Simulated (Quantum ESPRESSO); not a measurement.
# Dy2SO2: which magnetic order is lowest

A self-consistent run ends on one state, which hangs on the start. Several orders of Dy2SO2 are started in Quantum ESPRESSO and their energies compared.

Calculated with Quantum ESPRESSO 7.5; PBE with U = 6 eV on Dy f (atomic projectors); plane waves with SSSP 1.3 efficiency PBE potentials, no spin-orbit coupling.

Report form: the programs' logs are mostly left out.

## (1) The starting structure

The structure is trigonal, space group P-3m1 (No. 164). Conventional cell: a = 3.785 Å, b = 3.785 Å, c = 6.583 Å, α = 90.00°, β = 90.00°, γ = 120.00°. Dy has 4 O at 2.26 to 2.28 Å and 3 S at 2.87 Å nearest. Nearest to S lie 6 Dy at 2.87 Å. Nearest to O lie 4 Dy at 2.26 to 2.28 Å. Farther neighbours and most contacts between anions are not listed.

As a file:

```cif
data_structure
_symmetry_space_group_name_H-M 'P 1'
_symmetry_Int_Tables_number 1
_cell_length_a 3.7849
_cell_length_b 3.7849
_cell_length_c 6.5833
_cell_angle_alpha 90.000
_cell_angle_beta 90.000
_cell_angle_gamma 120.000
_cell_volume 81.67
loop_
_atom_site_label
_atom_site_type_symbol
_atom_site_fract_x
_atom_site_fract_y
_atom_site_fract_z
_atom_site_occupancy
Dy1 Dy 0.66667 0.33333 0.71694 1
Dy2 Dy 0.33333 0.66667 0.28306 1
S3 S 0.00000 0.00000 0.00000 1
O4 O 0.66667 0.33333 0.37092 1
O5 O 0.33333 0.66667 0.62908 1
```

The cell comes from Materials Project 2023-11-01, a database of computed structures, and need not be the stable phase.

## (2) Run 1 (ferro ++)

The signs are those of the starting moments on the seeded atoms, the atoms that are given a moment.

pw.in

```
&CONTROL
  calculation = 'scf'
  prefix = 'pwscf'
  outdir = './tmp'
  pseudo_dir = './pseudo'
  disk_io = 'nowf'
  tprnfor = .true.
  tstress = .true.
/
&SYSTEM
  ibrav = 0
  celldm(1) = 8
  nat = 5
  ntyp = 3
  ecutwfc = 55
  ecutrho = 440
  nbnd = 44
  occupations = 'smearing'
  smearing = 'fd'
  degauss = 0.00367493
  nspin = 2
  starting_magnetization(1) = 0.25
  starting_magnetization(2) = 0
  starting_magnetization(3) = 0
/
&ELECTRONS
  conv_thr = 1d-08
  electron_maxstep = 150
  mixing_beta = 0.3
/
ATOMIC_SPECIES
Dy    162.5000 Dy.paw.z_20.atompaw.wentzcovitch.v1.2.upf
S      32.0600 s_pbe_v1.4.uspp.F.UPF
O      15.9990 O.pbe-n-kjpaw_psl.0.1.UPF
CELL_PARAMETERS alat
   0.8940447449639    0.0000000000000    0.0000000000000
  -0.4470223724938    0.7742654612589    0.0000000000000
   0.0000000000000    0.0000000000000    1.5550903516721
ATOMIC_POSITIONS crystal
Dy      0.6666666700    0.3333333300    0.7169384800
Dy      0.3333333300    0.6666666700    0.2830615200
S       0.0000000000    0.0000000000    0.0000000000
O       0.6666666700    0.3333333300    0.3709207900
O       0.3333333300    0.6666666700    0.6290792100
K_POINTS automatic
6 6 6 0 0 0
HUBBARD {atomic}
U Dy-4f 6.0000
```

On the command line:

```console
$ OMP_NUM_THREADS=1 mpirun -n 4 pw.x -nk 4 -in pw.in > pw.out
```

The job ended after 2 min (4 MPI ranks of Intel Xeon 6975P-C (Granite Rapids), shared host; peak memory 1.5 GiB; 7.8 min of CPU time).

Spin moment in the atom's sphere by atom:

| atom | spin moment in the atom's sphere (μB) |
| --- | --- |
| Dy1 | 4.92 |
| Dy2 | 4.92 |
| S3 | -0.02 |
| O4 | -0.02 |
| O5 | -0.02 |

Numbers from this step:

| Quantity | Value |
| --- | --- |
| smearing term TS | 1.94e-13 eV |
| pressure | 6.154 GPa |
| magnetization | 10 μB |
| absolute magnetization | 10.14 μB |
| final state | ferromagnetic |

## (3) Run 2 (antiferro +−)

pw.in: that of step 2 with these lines changed.

```diff
@@ -13,6 +13,6 @@
   nat = 5
-  ntyp = 3
+  ntyp = 4
   ecutwfc = 55
   ecutrho = 440
-  nbnd = 44
+  nbnd = 39
   occupations = 'smearing'
@@ -22,4 +22,5 @@
   starting_magnetization(1) = 0.25
-  starting_magnetization(2) = 0
+  starting_magnetization(2) = -0.25
   starting_magnetization(3) = 0
+  starting_magnetization(4) = 0
 /
@@ -31,3 +32,4 @@
 ATOMIC_SPECIES
-Dy    162.5000 Dy.paw.z_20.atompaw.wentzcovitch.v1.2.upf
+Dy1   162.5000 Dy.paw.z_20.atompaw.wentzcovitch.v1.2.upf
+Dy2   162.5000 Dy.paw.z_20.atompaw.wentzcovitch.v1.2.upf
 S      32.0600 s_pbe_v1.4.uspp.F.UPF
@@ -39,4 +41,4 @@
 ATOMIC_POSITIONS crystal
-Dy      0.6666666700    0.3333333300    0.7169384800
-Dy      0.3333333300    0.6666666700    0.2830615200
+Dy1     0.6666666700    0.3333333300    0.7169384800
+Dy2     0.3333333300    0.6666666700    0.2830615200
 S       0.0000000000    0.0000000000    0.0000000000
@@ -47,2 +49,3 @@
 HUBBARD {atomic}
-U Dy-4f 6.0000
+U Dy1-4f 6.0000
+U Dy2-4f 6.0000
```

The job ended after 5.5 min (4 MPI ranks; peak memory 1.5 GiB).

Spin moment in the atom's sphere by atom:

| atom | spin moment in the atom's sphere (μB) |
| --- | --- |
| Dy1 | 4.93 |
| Dy2 | -4.88 |
| S3 | -0.02 |
| O4 | -0.01 |
| O5 | -0.02 |

This step gave:

| Quantity | Value |
| --- | --- |
| smearing term TS | 0.06574 eV |
| pressure | 6.065 GPa |
| magnetization | 0 μB |
| absolute magnetization | 10.08 μB |
| final state | antiferromagnetic |

## (4) Run 3, typed as no spin polarisation

pw.in

```
&CONTROL
  calculation = 'scf'
  prefix = 'pwscf'
  outdir = './tmp'
  pseudo_dir = './pseudo'
  disk_io = 'nowf'
  tprnfor = .true.
  tstress = .true.
/
&SYSTEM
  ibrav = 0
  celldm(1) = 8
  nat = 5
  ntyp = 3
  ecutwfc = 55
  ecutrho = 440
  nbnd = 39
  occupations = 'smearing'
  smearing = 'fd'
  degauss = 0.00367493
/
&ELECTRONS
  conv_thr = 1d-08
  electron_maxstep = 150
  mixing_beta = 0.3
/
ATOMIC_SPECIES
Dy    162.5000 Dy.paw.z_20.atompaw.wentzcovitch.v1.2.upf
S      32.0600 s_pbe_v1.4.uspp.F.UPF
O      15.9990 O.pbe-n-kjpaw_psl.0.1.UPF
CELL_PARAMETERS alat
   0.8940447449639    0.0000000000000    0.0000000000000
  -0.4470223724938    0.7742654612589    0.0000000000000
   0.0000000000000    0.0000000000000    1.5550903516721
ATOMIC_POSITIONS crystal
Dy      0.6666666700    0.3333333300    0.7169384800
Dy      0.3333333300    0.6666666700    0.2830615200
S       0.0000000000    0.0000000000    0.0000000000
O       0.6666666700    0.3333333300    0.3709207900
O       0.3333333300    0.6666666700    0.6290792100
K_POINTS automatic
6 6 6 0 0 0
HUBBARD {atomic}
U Dy-4f 6.0000
```

Elapsed: 1.9 min, on 4 MPI ranks; peak memory 1.3 GiB.

Numbers from this step:

```
smearing term TS : 0.09053 eV
pressure         : 7.384 GPa
final state      : non-magnetic (no spin polarisation)
```

## (5) The states side by side

An order is kept where moments of 0.15 μB or more survive with the typed signs; meshes match where a doubled cell samples the same k points as the first cell.

Orders:

| start | final state | typed order kept | energy over the lowest (meV a seeded atom) | largest site moment (μB) | net moment (μB a cell of the first run) | mesh matched | CPU time (s) |
| --- | --- | --- | --- | --- | --- | --- | --- |
| ferro ++ | ferromagnetic | yes | 0 | 4.925 | 10 | yes | 469.8 |
| antiferro +- | antiferromagnetic | yes | 729.8 | 4.926 | 0 | yes | 1328 |
| no spin polarisation | non-magnetic | - | 6838 | 0 | 0 | yes | 456.2 |

## (6) Fillings of the first corrected shells

| start | type | spin | occupation numbers |
| --- | --- | --- | --- |
| ferro ++ | Dy | up | 1.000 1.000 1.000 1.000 1.001 1.001 1.001 |
| ferro ++ | Dy | down | 0.008 0.008 0.011 0.011 0.012 0.999 1.000 |
| ferro ++ | Dy | up | 1.000 1.000 1.000 1.000 1.001 1.001 1.001 |
| ferro ++ | Dy | down | 0.008 0.008 0.011 0.011 0.012 0.999 1.000 |
| antiferro +- | Dy1 | up | 1.000 1.000 1.000 1.000 1.001 1.001 1.001 |
| antiferro +- | Dy1 | down | 0.008 0.008 0.011 0.011 0.012 0.999 1.000 |
| antiferro +- | Dy2 | up | 0.007 0.008 0.009 0.009 0.536 0.536 0.996 |
| antiferro +- | Dy2 | down | 0.999 1.000 1.000 1.000 1.001 1.001 1.001 |

## (7) Results

```json
{
 "moments, largest by run": "4.92, 4.93, 0 μB",
 "spread of the energies of the runs with moments": "730 meV a seeded atom"
}
```

What this shows: Under a U these runs seem to end in unlike orbital states: the fillings of their corrected shells differ, or their energies lie too far apart for exchange alone. The differences are then no exchange energies, and the ranking says little of the magnetic order. Seeding all runs from one set of occupation matrices is the usual remedy. Open 4f shells have many stationary orbital fillings, so the state need not be the lowest, and spin-only moments miss the orbital part.

[Logs and program files are shortened in this print: banners, set-up blocks, solver, clock and traceback lines can be left out without a mark of their own.]

[Logs are printed without paths, hosts, clocks, repeated set-up lines and the standing remarks that a program may print on its own settings, such as how far it seeks lower states.]

[Hosts, paths, dates, database ids (printed as entryN), source tags and the programs' standing remarks are cut or masked in the printed files.]

[Where a cell is said to come from a database of computed structures, the database is the Materials Project.]
